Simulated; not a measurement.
# HfPbO3, mode at Γ of 119.1i cm⁻¹, pattern of space group no. 99: energy from the parent against largest atomic shift, fitted and tested on a withheld row

System: HfPbO3, mode at Γ of 119.1i cm⁻¹, pattern of space group no. 99, 1 Hf, 1 Pb and 3 O in the cell. Cell as run: a = 4.119, b = 4.119, c = 4.119 Å, angles 90.0, 90.0, 90.0°, 5 atoms. From the study “HfPbO3 (Pm-3m): a soft mode frozen in”.

Method: DFT PBEsol, scalar-relativistic, plane waves, PAW; PAW set soft_1. Settings shared by all rows: cutoff 420 eV. Each path keeps the symmetry of its pattern, so a lower phase may lie along a pattern not tried. Spin-orbit coupling is left out, which can matter for the heavy elements here.

Computed values, one withheld:

```
largest atomic shift (Å)  energy from the parent (meV/atom)
                       0                               0.00
                    0.04                              -0.47
                    0.08                              -1.84
                    0.14                              -5.25
                    0.22                             -10.98
                    0.32                             -15.99
                    0.45                                  ?
                     0.6                              40.78
```

Fit the rows given and predict the energy from the parent at largest atomic shift = 0.45 Å.

**Law.** Measured from the parent, where it is zero, the energy is expanded in even powers of the amplitude, as for a mode whose two signs are alike. In symbols, E = c2 u² + c4 u⁴ + c6 u⁶, with energy from the parent in meV/atom.

**Fit.** Least squares on 6 rows gives c2 = -295.066, c4 = 1445.31 and c6 = -863.965.

```
largest atomic shift (Å)  computed      fit  computed − fit
                    0.04     -0.47   -0.468          -0.002
                    0.08     -1.84   -1.829          -0.011
                    0.14     -5.25   -5.235          -0.015
                    0.22    -10.98  -10.993           0.013
                    0.32    -15.99  -15.987          -0.003
                     0.6     40.78   40.779           0.001
```

The quadratic term is negative, so the parent is unstable along this mode; the fit's minimum lies at u = 0.337 Å, 16.1 meV/atom down.

**Prediction.** At largest atomic shift = 0.45 Å the law predicts -7.658 meV/atom. The computed value is -8.24 meV/atom, 0.582 below the prediction (7.6 % of it). The row lies between fitted rows, so this is an interpolation. The miss is 61 times the rms residual of the fit, 0.009.

Measured cost of this study's runs, whether or not they are used above (PBEsol, HfPbO3, 5 atoms, cutoff 420 eV), all on 4 threads of Arm Neoverse V1, shared host:

| run | k-mesh | runs | wall time |
| --- | --- | --- | --- |
| SCF | 4×4×4 | 1 | 0.98 s |
| cell relaxation | 8×8×8 | 2 | 4.2 to 13 s each |
| DFPT phonons and Raman tensors | 8×8×8 | 1 | 5.7 min |
| cell relaxation | 12×12×12 | 1 | 9 s |
| DFPT phonons and Raman tensors | 12×12×12 | 1 | 11 min |
| SCF | 12×12×12 | 8 | 4.5 to 24 s each |

[Logs are printed without paths, hosts, clocks, repeated set-up lines and the standing remarks that a program may print on its own settings, such as how far it seeks lower states.]

[Hosts, paths, dates, database ids (printed as entryN), source tags and the programs' standing remarks are cut or masked in the printed files.]
